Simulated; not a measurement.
**CaO (Fm-3m): K_Ca, q = 0**

Wanted: the geometry of K_Ca at charge 0 in CaO (Fm-3m), and the states that it brings. We take a cell of 54 host atoms with 1 Ca taken out and 1 K put in.

Program: an electronic-structure code. Level of theory: plane-wave PAW DFT, r2SCAN; relaxation and single points of a defect supercell. Results are calculated unless marked as measured.

### Step 1. The starting structure

The cell holds 54 atoms: 26 Ca, 27 O and 1 K. Cell: a = 10.173 Å, b = 10.173 Å, c = 10.173 Å, α = 60.0°, β = 60.0°, γ = 60.0°. It derives from CaO (space group Fm-3m). Nearest the centre at fractional (0.667, 0.667, 0.333): K51 at 0.00 Å, O32 at 2.40 Å, O28 at 2.40 Å, O44 at 2.40 Å, O34 at 2.40 Å, O46 at 2.40 Å, O50 at 2.40 Å, Ca45 at 3.39 Å.

Coordinates:

```xyz
54
Lattice="0.0000 7.1931 7.1931 7.1931 0.0000 7.1931 7.1931 7.1931 0.0000" Properties=species:S:1:pos:R:3 pbc="T T T"
Ca    0.0000    0.0000    0.0000
O     2.3977    2.3977    2.3977
Ca    2.3977    2.3977    0.0000
O     4.7954    4.7954    2.3977
Ca    4.7954    4.7954    0.0000
O     7.1931    7.1931    2.3977
Ca    2.3977    0.0000    2.3977
O     4.7954    2.3977    4.7954
Ca    4.7954    2.3977    2.3977
O     7.1931    4.7954    4.7954
Ca    7.1931    4.7954    2.3977
O     9.5908    7.1931    4.7954
Ca    4.7954    0.0000    4.7954
O     7.1931    2.3977    7.1931
Ca    7.1931    2.3977    4.7954
O     9.5908    4.7954    7.1931
Ca    9.5908    4.7954    4.7954
O    11.9885    7.1931    7.1931
Ca    0.0000    2.3977    2.3977
O     2.3977    4.7954    4.7954
Ca    2.3977    4.7954    2.3977
O     4.7954    7.1931    4.7954
Ca    4.7954    7.1931    2.3977
O     7.1931    9.5908    4.7954
Ca    2.3977    2.3977    4.7954
O     4.7954    4.7954    7.1931
Ca    4.7954    4.7954    4.7954
O     7.1931    7.1931    7.1931
Ca    7.1931    7.1931    4.7954
O     9.5908    9.5908    7.1931
Ca    4.7954    2.3977    7.1931
O     7.1931    4.7954    9.5908
Ca    7.1931    4.7954    7.1931
O     9.5908    7.1931    9.5908
Ca    9.5908    7.1931    7.1931
O    11.9885    9.5908    9.5908
Ca    0.0000    4.7954    4.7954
O     2.3977    7.1931    7.1931
Ca    2.3977    7.1931    4.7954
O     4.7954    9.5908    7.1931
Ca    4.7954    9.5908    4.7954
O     7.1931   11.9885    7.1931
Ca    2.3977    4.7954    7.1931
O     4.7954    7.1931    9.5908
Ca    4.7954    7.1931    7.1931
O     7.1931    9.5908    9.5908
Ca    7.1931    9.5908    7.1931
O     9.5908   11.9885    9.5908
Ca    4.7954    4.7954    9.5908
O     7.1931    7.1931   11.9885
K     7.1931    7.1931    9.5908
O     9.5908    9.5908   11.9885
Ca    9.5908    9.5908    9.5908
O    11.9885   11.9885   11.9885
```

The host's dielectric constants go in as inputs: 3.85 for the electrons alone, 16.67 with the ions, computed on the host (DFPT, PBEsol, on the r2SCAN cell), and a cell off the functional's own equilibrium shifts the ionic part.

The cell's shortest repeat is 10.2 Å.

Spin is on, and the cell's moment is fixed at 1 μB.

### Step 2. Relaxing the atoms, r2SCAN

Each atom starts 0.05 Å or so off its site in a random direction: a symmetric start keeps its symmetry, and would miss off-centre moves and Jahn–Teller distortions. Forces are taken at one point at (¼, ¼, ¼). The electron count is odd, so at least one spin is unpaired; this run locks the moment at 1 μB.

File q0_M1.relax/input.yaml:

```yaml
crystal:
  lattice:
    - [0.0, 2.39769239, 2.39769239]
    - [2.39769239, 0.0, 2.39769239]
    - [2.39769239, 2.39769239, 0.0]
  atoms:
    - { symbol: Ca, position: [0.0, 0.0, 0.0] }
    - { symbol: O, position: [0.5, 0.5, 0.5] }
  supercell: [3, 3, 3]
  defects: [{ substitution: { at: 50, symbol: K } }]
basis:
  ecutwfc: 500
  xc_grid: 2
hamiltonian:
  xc: r2scan
  pseudopotentials: { kind: paw, paw: { folder: soft_1 } }
kpoints:
  mp_grid: { grid: [1, 1, 1], shift: [0.25, 0.25, 0.25] }
magnetization:
  spin_polarized: true
  initial_magnetization: 1
  spin_locking: { lock_magnetization: hard }
scf:
  occupations: { method: fixed }
  max_iter: 60
output:
  forces: true
  charged_corrections: { epsilon: 3.85, static_epsilon: 16.67 }
relax:
  f_tol: 0.02
  max_steps: 80
  random_displacement: { amplitude: 0.05, seed: 4442 }
checkpoint:
  write: "../q0_M1.relax.run"
  compress: false
  write_wavefunctions: true
  write_every: 100000
```

The run is started by

```console
$ dft run input.yaml --threads 4 --pin off --max-ram 15073MiB --backend cpu --events-out ev --progress --plain --runs-dir out
```

Numbers of over 12 decimals in the logs are rounded to 6 here.

What it wrote:

```text
[... repeated set-up lines and file paths are left out, and long positions are rounded to six places ...]
Warning: This run holds its total moment fixed (magnetization.spin_locking.lock_magnetization: hard) and mixes its density by anderson or broyden (scf.mixing.algorithm, typed or taken by auto). [...]
Engine: dft, aarch64-unknown-linux-gnu
Pseudopotentials: kind: paw
Pseudopotential: Ca, paw, valence charge 10, recommended cutoff 500 eV (meta_gga), soft_1/Ca.paw
Pseudopotential: O, paw, valence charge 6, recommended cutoff 500 eV (meta_gga), soft_1/O.paw
Pseudopotential: K, paw, valence charge 9, recommended cutoff 500 eV (meta_gga), soft_1/K.paw
Functional definition: r2SCAN
  parameter k0 = 0.174
  parameter k1 = 0.065
  parameter a1 = 4.9479
  exchange = r2scan_x(k0 = k0, k1 = k1, a1 = a1)
  correlation = r2scan_c
Crystal: 54 atoms, lattice volume = 744.345 Å³
Basis set: ecut = 500 eV, 18883 PW (Γ), exchange–correlation on 150×150×150 points (8 copies of the dense FFT grid, shifted against one another)
Bands: 270, of which v1, the nominal top of the filled ones, is band 216 counted from 1 (215 counted from 0)
Symmetry: 1 space group operations
k-points: 1
Non-local potential: Ca, projectors of the file, l = 0: 3, l = 1: 2, l = 2: 2
Non-local potential: O, projectors of the file, l = 0: 2, l = 1: 2, l = 2: 1
Non-local potential: K, projectors of the file, l = 0: 3, l = 1: 2, l = 2: 2
PAW form: soft (Blöchl's): semilocal exchange-correlation on the pseudo side does not see the compensation charge
PAW frozen core: Ca, regenerated for the run's functional (the file was generated under x = pbe(κ = 0.804, μ = 0.219515), c = pbe(β = 0.066725))
PAW frozen core: O, regenerated for the run's functional (the file was generated under x = pbe(κ = 0.804, μ = 0.219515), c = pbe(β = 0.066725))
PAW frozen core: K, regenerated for the run's functional (the file was generated under x = pbe(κ = 0.804, μ = 0.219515), c = pbe(β = 0.066725))
PAW one-centre angular grid: Ca, 302 points (default); XC on 160 Gauss nodes
PAW one-centre angular grid: O, 302 points (default); XC on 160 Gauss nodes
PAW one-centre angular grid: K, 302 points (default); XC on 160 Gauss nodes
Initial density: superposition of atomic densities (chi_scale 0.1, normalization cell, long waves kept (reshape's long-wave potential 0.03 eV rms))
Starting moments: Σ|m| = 1 μB on 54 of 54 sites
Initial wavefunctions: pseudopotential atomic-orbital guess
Functional: x = r2scan, c = r2scan; τ floored in thin density (d = 2e-4 eV/Å³)
SCF iter   1: F=—  HF=-64358.195981 eV  |F-HF|=—  |Δ(HF+E_count)|=         —  Δρ=4.49e-2 (↑4.24e-2 ↓4.49e-2)  dr2=4.89e1  dr2_τ=3.04e-1  dr2_m=3.92e-2  M=1.000 μB ∫|m|=1.052 μB  β_m=1.20  ethr=3.10e-3  ⟨swp⟩=5.0  Hψ=1650  notcnv=0  defer=108
preconditioner: auto → Resta (q_TF=auto, 2.491 Å⁻¹)  ε∞=3.1  [insulator: Δε(μ)=0.009 eV  Ē_g=18.303 eV  n_scr=180 (ndim 8)  ℏωp=26.4 eV  f_vac=0.000  ε∞_Penn≈3.1]
spin=Collinear: Resta preconditioning applied to the charge; magnetization (m = ρ↑ − ρ↓) channel mixes plain (no charge-response kernel on spin).
SCF iter   2: F=—  HF=-64353.063395 eV  |F-HF|=—  |Δ(HF+E_count)|=    5.13e0  Δρ=1.94e-2 (↑1.88e-2 ↓1.94e-2)  dr2=1.08e1  dr2_τ=2.15e-1  dr2_m=4.88e-2  M=1.000 μB ∫|m|=1.208 μB  β_m=1.20  ethr=3.10e-3  ⟨swp⟩=5.0  Hψ=764  notcnv=0  defer=106  κ⁻¹=1.0e0(r=1)
SCF iter   3: F=—  HF=-64352.822017 eV  |F-HF|=—  |Δ(HF+E_count)|=   2.41e-1  Δρ=1.25e-2 (↑1.19e-2 ↓1.25e-2)  dr2=4.72e0  dr2_τ=5.18e-2  dr2_m=3.02e-2  M=1.000 μB ∫|m|=1.205 μB  β_m=1.20  ethr=2.51e-3  ⟨swp⟩=4.0  Hψ=1061  notcnv=0  defer=107  κ⁻¹=5.4e-2(r=2)
SCF iter   4: F=—  HF=-64353.792536 eV  |F-HF|=—  |Δ(HF+E_count)|=   9.71e-1  Δρ=1.04e-2 (↑6.47e-3 ↓1.04e-2)  dr2=1.70e0  dr2_τ=2.84e-2  dr2_m=1.35e-1  M=1.000 μB ∫|m|=1.241 μB  β_m=1.20  ethr=1.10e-3  ⟨swp⟩=3.5  Hψ=848  notcnv=0  defer=103  κ⁻¹=3.2e-2(r=3)
SCF iter   5: F=—  HF=-64353.999932 eV  |F-HF|=—  |Δ(HF+E_count)|=   2.07e-1  Δρ=1.23e-2 (↑4.80e-3 ↓1.23e-2)  dr2=1.55e0  dr2_τ=3.65e-2  dr2_m=2.70e-1  M=1.000 μB ∫|m|=1.251 μB  β_m=1.20  ethr=3.95e-4  ⟨swp⟩=3.0  Hψ=563  notcnv=0  defer=104  κ⁻¹=2.9e-2(r=4)
SCF iter   6: F=—  HF=-64354.118168 eV  |F-HF|=—  |Δ(HF+E_count)|=   1.18e-1  Δρ=6.13e-3 (↑3.28e-3 ↓6.13e-3)  dr2=5.23e-1  dr2_τ=7.72e-3  dr2_m=3.93e-2  M=1.000 μB ∫|m|=1.219 μB  β_m=1.20  ethr=3.60e-4  ⟨swp⟩=2.0  Hψ=558  notcnv=0  defer=103  κ⁻¹=3.7e-3(r=5)
SCF iter   7: F=—  HF=-64354.202021 eV  |F-HF|=—  |Δ(HF+E_count)|=   8.39e-2  Δρ=1.28e-2 (↑2.40e-3 ↓1.28e-2)  dr2=1.53e0  dr2_τ=3.19e-2  dr2_m=2.95e-1  M=1.000 μB ∫|m|=1.280 μB  β_m=1.20  ethr=1.21e-4  ⟨swp⟩=4.0  Hψ=662  notcnv=0  defer=107  κ⁻¹=3.3e-3(r=6)
SCF iter   8: F=—  HF=-64354.189308 eV  |F-HF|=—  |Δ(HF+E_count)|=   1.27e-2  Δρ=7.83e-3 (↑1.76e-3 ↓7.83e-3)  dr2=6.18e-1  dr2_τ=1.08e-2  dr2_m=1.02e-1  M=1.000 μB ∫|m|=1.233 μB  β_m=1.20  ethr=1.21e-4  ⟨swp⟩=2.0  Hψ=626  notcnv=0  defer=104  κ⁻¹=9.1e-4(r=7)
SCF iter   9: F=—  HF=-64354.193765 eV  |F-HF|=—  |Δ(HF+E_count)|=   4.46e-3  Δρ=6.14e-3 (↑1.40e-3 ↓6.14e-3)  dr2=3.74e-1  dr2_τ=6.68e-3  dr2_m=6.20e-2  M=1.000 μB ∫|m|=1.225 μB  β_m=1.20  ethr=1.21e-4  ⟨swp⟩=2.0  Hψ=468  notcnv=0  defer=103  κ⁻¹=7.7e-4(r=8)
SCF iter  10: F=—  HF=-64354.193563 eV  |F-HF|=—  |Δ(HF+E_count)|=   2.03e-4  Δρ=1.61e-3 (↑8.81e-4 ↓1.61e-3)  dr2=2.59e-2  dr2_τ=5.43e-4  dr2_m=3.66e-3  M=1.000 μB ∫|m|=1.214 μB  β_m=1.20  ethr=8.67e-5  ⟨swp⟩=2.0  Hψ=625  notcnv=0  defer=105  κ⁻¹=1.7e-3(r=8)
SCF iter  11: F=—  HF=-64354.197813 eV  |F-HF|=—  |Δ(HF+E_count)|=   4.25e-3  Δρ=2.20e-3 (↑5.43e-4 ↓2.20e-3)  dr2=4.29e-2  dr2_τ=7.85e-4  dr2_m=8.34e-3  M=1.000 μB ∫|m|=1.219 μB  β_m=1.20  ethr=6.01e-6  ⟨swp⟩=3.5  Hψ=604  notcnv=0  defer=106  κ⁻¹=4.2e-4(r=8)
SCF iter  12: F=—  HF=-64354.200009 eV  |F-HF|=—  |Δ(HF+E_count)|=   2.20e-3  Δρ=2.58e-3 (↑3.54e-4 ↓2.58e-3)  dr2=6.53e-2  dr2_τ=1.10e-3  dr2_m=1.11e-2  M=1.000 μB ∫|m|=1.219 μB  β_m=1.20  ethr=6.01e-6  ⟨swp⟩=2.0  Hψ=617  notcnv=0  defer=104  κ⁻¹=2.5e-4(r=8)
SCF iter  13: F=—  HF=-64354.199775 eV  |F-HF|=—  |Δ(HF+E_count)|=   2.34e-4  Δρ=5.66e-4 (↑1.72e-4 ↓5.66e-4)  dr2=2.84e-3  dr2_τ=5.02e-5  dr2_m=4.53e-4  M=1.000 μB ∫|m|=1.214 μB  β_m=1.20  ethr=6.01e-6  ⟨swp⟩=2.0  Hψ=447  notcnv=0  defer=105  κ⁻¹=5.5e-5(r=8)
SCF iter  14: F=—  HF=-64354.201367 eV  |F-HF|=—  |Δ(HF+E_count)|=   1.59e-3  Δρ=3.00e-4 (↑1.60e-4 ↓3.00e-4)  dr2=8.64e-4  dr2_τ=1.39e-5  dr2_m=9.03e-5  M=1.000 μB ∫|m|=1.215 μB  β_m=1.20  ethr=6.60e-7  ⟨swp⟩=1.5  Hψ=492  notcnv=0  defer=102  κ⁻¹=1.0e-5(r=8)
[...]
SCF iter   6: F=—  HF=-64355.391397 eV  |F-HF|=—  |Δ(HF+E_count)|=   4.30e-5  Δρ=1.01e-4 (↑6.99e-5 ↓1.01e-4)  dr2=9.82e-5  dr2_τ=5.87e-7  dr2_m=2.69e-6  M=1.000 μB ∫|m|=1.247 μB  β_m=1.20  ethr=9.47e-8  ⟨swp⟩=2.0  Hψ=709  notcnv=0  defer=99  κ⁻¹=5.4e-4(r=5)
SCF iter   7: F=—  HF=-64355.392905 eV  |F-HF|=—  |Δ(HF+E_count)|=   1.51e-3  Δρ=5.62e-5 (↑3.23e-5 ↓5.62e-5)  dr2=2.77e-5  dr2_τ=5.39e-7  dr2_m=3.24e-6  M=1.000 μB ∫|m|=1.247 μB  β_m=1.20  ethr=2.28e-8  ⟨swp⟩=2.5  Hψ=820  notcnv=0  defer=99  κ⁻¹=3.6e-4(r=6)
SCF iter   8: F=—  HF=-64355.392914 eV  |F-HF|=—  |Δ(HF+E_count)|=   9.11e-6  Δρ=2.68e-5 (↑2.05e-5 ↓2.68e-5)  dr2=8.22e-6  dr2_τ=9.71e-8  dr2_m=2.80e-7  M=1.000 μB ∫|m|=1.247 μB  β_m=1.20  ethr=6.44e-9  ⟨swp⟩=2.0  Hψ=819  notcnv=0  defer=99  κ⁻¹=2.6e-4(r=7)
SCF iter   9: F=—  HF=-64355.392918 eV  |F-HF|=—  |Δ(HF+E_count)|=   3.43e-6  Δρ=2.55e-5 (↑1.12e-5 ↓2.55e-5)  dr2=6.22e-6  dr2_τ=9.25e-8  dr2_m=8.39e-7  M=1.000 μB ∫|m|=1.247 μB  β_m=1.20  ethr=1.91e-9  ⟨swp⟩=2.0  Hψ=711  notcnv=0  defer=99  κ⁻¹=6.8e-5(r=8)
SCF iter  10: F=—  HF=-64355.392919 eV  |F-HF|=—  |Δ(HF+E_count)|=   1.37e-6  Δρ=1.48e-5 (↑5.15e-6 ↓1.48e-5)  dr2=1.97e-6  dr2_τ=2.40e-8  dr2_m=2.54e-7  M=1.000 μB ∫|m|=1.247 μB  β_m=1.20  ethr=1.44e-9  ⟨swp⟩=2.5  Hψ=824  notcnv=0  defer=99  κ⁻¹=1.3e-4(r=8)
SCF iter  11: F=—  HF=-64355.392919 eV  |F-HF|=—  |Δ(HF+E_count)|=   5.74e-8  Δρ=6.76e-6 (↑3.61e-6 ↓6.76e-6)  dr2=4.56e-7  dr2_τ=5.83e-9  dr2_m=3.96e-8  M=1.000 μB ∫|m|=1.247 μB  β_m=1.20  ethr=4.57e-10  ⟨swp⟩=2.5  Hψ=824  notcnv=0  defer=99  κ⁻¹=1.7e-4(r=8)
SCF iter  12: F=—  HF=-64355.392919 eV  |F-HF|=—  |Δ(HF+E_count)|=   1.01e-7  Δρ=2.25e-6 (↑2.05e-6 ↓2.25e-6)  dr2=7.19e-8  dr2_τ=1.43e-9  dr2_m=7.78e-9  M=1.000 μB ∫|m|=1.247 μB  β_m=1.20  ethr=2.32e-11  ⟨swp⟩=2.0  Hψ=1562  notcnv=0  κ⁻¹=1.4e-4(r=8)
SCF iter  13: F=—  HF=-64355.392919 eV  |F-HF|=—  |Δ(HF+E_count)|=   7.70e-8  Δρ=1.38e-6 (↑8.54e-7 ↓1.38e-6)  dr2=1.53e-8  dr2_τ=4.18e-10  dr2_m=2.79e-9  M=1.000 μB ∫|m|=1.247 μB  β_m=1.20  ethr=1.67e-11  ⟨swp⟩=4.0  Hψ=1295  notcnv=0  κ⁻¹=3.9e-5(r=8)
SCF iter  14: F=—  HF=-64355.392919 eV  |F-HF|=—  |Δ(HF+E_count)|=   1.35e-8  Δρ=8.64e-7 (↑5.66e-7 ↓8.64e-7)  dr2=6.59e-9  dr2_τ=1.57e-10  dr2_m=6.72e-10  M=1.000 μB ∫|m|=1.247 μB  β_m=1.20  ethr=3.55e-12  ⟨swp⟩=3.0  Hψ=1172  notcnv=0  κ⁻¹=5.3e-5(r=8)
SCF iter  15: F=-64355.392919 eV  HF=-64355.392919 eV  |F-HF|=7.42e-10  |Δ(HF+E_count)|=   4.76e-9  Δρ=3.79e-7 (↑3.71e-7 ↓3.79e-7)  dr2=1.75e-9  dr2_τ=3.97e-11  dr2_m=1.34e-11  M=1.000 μB ∫|m|=1.247 μB  ethr=1.53e-12  ⟨swp⟩=3.0  Hψ=1169  notcnv=0
SCF 10 converged in 15 iterations: F = -64355.392919 eV  dr2 = 1.75e-9
relax step  10: F+E_penalty+E_count = -64355.39291918 eV  Δ(F+E_penalty+E_count) = +1.075e-4 eV  max|allowed force component| = 1.230e-2 eV/Å  Δτ_max = 0.0025 Å  (15 SCF iters, accepted)
NSCF: frozen V_eff on 1 k-points
the band table was solved once a step of the walk had ended and its energy, with any forces and stress, was formed, with the checks that follow a solve (2452 applications of the Hamiltonian). They found nothing against the state; [...]
iter 1 solved again at ethr=1.00e-12 eV; its pass at ethr=3.10e-3 eV (dr2=1.78e-9 eV) is discarded
SCF iter   1: F=—  HF=-64355.392919 eV  |F-HF|=—  |Δ(HF+E_count)|=         —  Δρ=3.79e-7 (↑3.70e-7 ↓3.79e-7)  dr2=1.75e-9  dr2_τ=3.97e-11  dr2_m=1.34e-11  M=1.000 μB ∫|m|=1.247 μB  β_m=1.20  ethr=1.00e-12  ⟨swp⟩=2.0  Hψ=1920  notcnv=0
SCF iter   2: F=-64355.392919 eV  HF=-64355.392919 eV  |F-HF|=4.22e-10  |Δ(HF+E_count)|=  3.42e-10  Δρ=2.77e-7 (↑2.74e-7 ↓2.77e-7)  dr2=1.02e-9  dr2_τ=2.07e-11  dr2_m=1.33e-12  M=1.000 μB ∫|m|=1.247 μB  ethr=1.00e-12  ⟨swp⟩=1.5  Hψ=570  notcnv=0
SCF 11 converged in 2 iterations: F = -64355.392919 eV  dr2 = 1.02e-9
NSCF: frozen V_eff on 1 k-points
the band table was solved once a step of the walk had ended and its energy, with any forces and stress, was formed, with the checks that follow a solve (1726 applications of the Hamiltonian). They found nothing against the state; [...]
SCF converged after 2 iterations
Stability not checked: this state was not tested for a lower state beside it, because the mixer in use, unlike msr1, does not test its closes by its own steps (another_mixer; see scf.mixing.algorithm and scf.lower_state_search)
Magnetization: 1.0000 μB (216.0000 up, 215.0000 down)
Absolute magnetization: 1.2490 μB (∫|ρ↑−ρ↓|, with the PAW one-centre terms)
Spin contamination: 0.0021 ħ² per cell (⟨S²⟩ above its minimum at these occupations)
Per-site moments (μB) at R_I (Å): [(-0.000954347, 0.930218), (0.037697, 0.988301), (-0.00100718, 0.988130), [... 51 left out ...]
Free energy (F): -64355.392919 eV
Harris-Foulkes:  -64355.392919 eV  (|F-HF|=4.22e-10)
Internal energy: -64355.392919 eV  (E = F + TS)
E sigma→0 (E₀):  -64355.392919 eV
Fermi energy:    7.340323 (↑ 7.293739, ↓ 7.340323) eV
--- Per-component energies (eV) ---
  E_band       = -3004.215017
  E_kinetic    = 11527.475829
  E_local      = -23861.519603  (includes V_loc(G=0)·N_el)
  E_nonlocal   = 3740.276787
  E_hartree    = 7934.031025
  E_xc         = -5412.026155
  E_vxc        = -7703.258263  (∫ρ·V_xc dr)
  E_paw        = -27883.751534  (= ΣΔE_a)
  E_vpaw       = -3048.187881  (= ΣTr[D̂ρ^β])
  E_aug_tail   = 0.007255  (compensation charges beyond the density's cutoff)
  E_vtau       = 472.928797  (kinetic-family band-sum trace: ∫τ·v_τ [+ j·A + Jᵃ·Aᵃ] dr)
  E_ewald      = -30393.090625
  E_core_change = -6.795900  (= ΣΔE_core)
  E_smearing   = -0.000000  (= −TS)
  E_closure    = -0.000000  (closes the sum)
  Σ components = -64355.392919   (vs F -64355.392919, Δ=0.00e0)
--- Forces (eV/Å), atoms counted from 1 ---
  atom   1  Ca    -0.00109051     0.00573224    -0.00040876
  atom   2  O     -0.00227099     0.00345164    -0.00220259
  [... 25 atoms left out ...]
  atom  28  O     -0.00415873     0.00207284    -0.00373426
  [... 3 atoms left out ...]
  atom  32  O      0.00165070     0.00237093    -0.00049584
  [... 1 atom left out ...]
  atom  34  O     -0.00110448    -0.00341919    -0.00118817
  atom  35  Ca     0.00152498     0.00644692     0.00488514
  [... 8 atoms left out ...]
  atom  44  O      0.00601101    -0.00038368     0.00136329
  atom  45  Ca    -0.00287788    -0.00098183     0.00253723
  atom  46  O      0.00034255    -0.00470456    -0.00568730
  [... 2 atoms left out ...]
  atom  49  Ca    -0.00652231     0.01354376    -0.00186003
  atom  50  O     -0.00226084    -0.00225522     0.00150181
  atom  51  K     -0.00080586     0.00159718    -0.00063435
  [... 3 atoms left out ...]
  max |Σ_I F_I| component: 6.70e-2 eV/Å
--- Band table (eV) ---
  k-point 0 ↑: bands = ["-31.6651", "-31.6374", "-31.6146", "-31.6115", [... 262 left out ...] "15.8642", "15.8645", "15.8908", "15.8934"]
  k-point 0 ↓: bands = ["-31.6669", "-31.6390", "-31.6164", "-31.6132", [... 262 left out ...] "15.8707", "15.8723", "15.8969", "15.9010"]
--- Relaxed structure (10 steps of the walk, 10 accepted, 0 SCFs on fresh bases) ---
  F+E_penalty+E_count = -64355.39291918 eV   max|allowed force component| = 1.230e-2 eV/Å
  atoms:
    - { symbol: Ca, position: [0.001128, 0.000619, -0.000460] }
    - { symbol: O, position: [0.166904, 0.166365, 0.167478] }
    [... 25 atoms left out ...]
    - { symbol: O, position: [0.489371, 0.488873, 0.511257] }
    [... 3 atoms left out ...]
    - { symbol: O, position: [0.489397, 0.843659, 0.156086] }
    [... 1 atom left out ...]
    - { symbol: O, position: [0.489549, 0.843528, 0.511274] }
    - { symbol: Ca, position: [0.334395, 0.665934, 0.666213] }
    [... 8 atoms left out ...]
    - { symbol: O, position: [0.844762, 0.488535, 0.156133] }
    - { symbol: Ca, position: [0.666879, 0.333418, 0.334028] }
    - { symbol: O, position: [0.844945, 0.488591, 0.511087] }
    [... 2 atoms left out ...]
    - { symbol: Ca, position: [0.666561, 0.666686, 0.000986] }
    - { symbol: O, position: [0.844798, 0.843443, 0.156238] }
    - { symbol: K, position: [0.667107, 0.666146, 0.333628] }
    [... 3 atoms left out ...]
```

The job ended after 7 min (4 threads of Arm Neoverse V2, shared host; peak memory 3.2 GiB; 28 min of CPU time).

The steps of the relaxation:

| step | energy less that of the first step (eV) | largest force component (eV/Å) |
| --- | --- | --- |
| 1 | 0.0000 | 2.0899 |
| 2 | -0.9379 | 0.7202 |
| 3 | -1.1895 | 0.0653 |
| 4 | -1.1912 | 0.0206 |
| 5 | -1.1913 | 0.0180 |
| 6 | -1.1915 | 0.0008 |
| 7 | -1.1915 | 0.0005 |
| 8 | -1.1915 | 0.0005 |
| 9 | -1.1915 | 0.0015 |
| 10 | -1.1914 | 0.0123 |

The atoms that moved most (Å, from the sites as typed, ahead of the random displacement, the mean shift of all atoms taken out):

| atom | dx | dy | dz | length |
| --- | --- | --- | --- | --- |
| O32 | 0.000 | -0.158 | -0.001 | 0.158 |
| O46 | -0.001 | 0.157 | 0.002 | 0.158 |
| O44 | -0.157 | 0.001 | 0.001 | 0.157 |
| O50 | -0.001 | 0.002 | 0.156 | 0.156 |
| O34 | 0.156 | 0.000 | -0.001 | 0.156 |
| O28 | 0.003 | -0.001 | -0.156 | 0.156 |
| Ca7 | -0.016 | -0.002 | -0.003 | 0.017 |
| Ca23 | 0.017 | 0.001 | 0.003 | 0.017 |

The largest force component ends at 0.0123 eV/Å, within the tolerance of 0.02 eV/Å. The energy fell by 1.19 eV, counted from the randomly displaced start.

Neighbours of K51 at the end:

| atom | distance (Å) |
| --- | --- |
| O50 | 2.553 |
| O28 | 2.554 |
| O34 | 2.554 |
| O44 | 2.554 |
| O32 | 2.555 |
| O46 | 2.556 |
| Ca33 | 3.382 |
| Ca13 | 3.382 |
| Ca37 | 3.382 |
| Ca21 | 3.383 |
| Ca15 | 3.383 |
| Ca53 | 3.383 |
| Ca47 | 3.383 |
| Ca9 | 3.384 |
| Ca45 | 3.384 |
| Ca49 | 3.384 |

[end of part 1 of 2]

[Logs are printed without paths, hosts, clocks, repeated set-up lines and the standing remarks that a program may print on its own settings, such as how far it seeks lower states.]

[Hosts, paths, dates, database ids (printed as entryN), source tags and the programs' standing remarks are cut or masked in the printed files.]

[A defect's name tells the site on which it was built; relaxed atoms can leave that site.]

[For some hosts the program warned that the k-mesh of the response run may be too coarse for force constants and the static dielectric constant; such warnings are not shown here.]
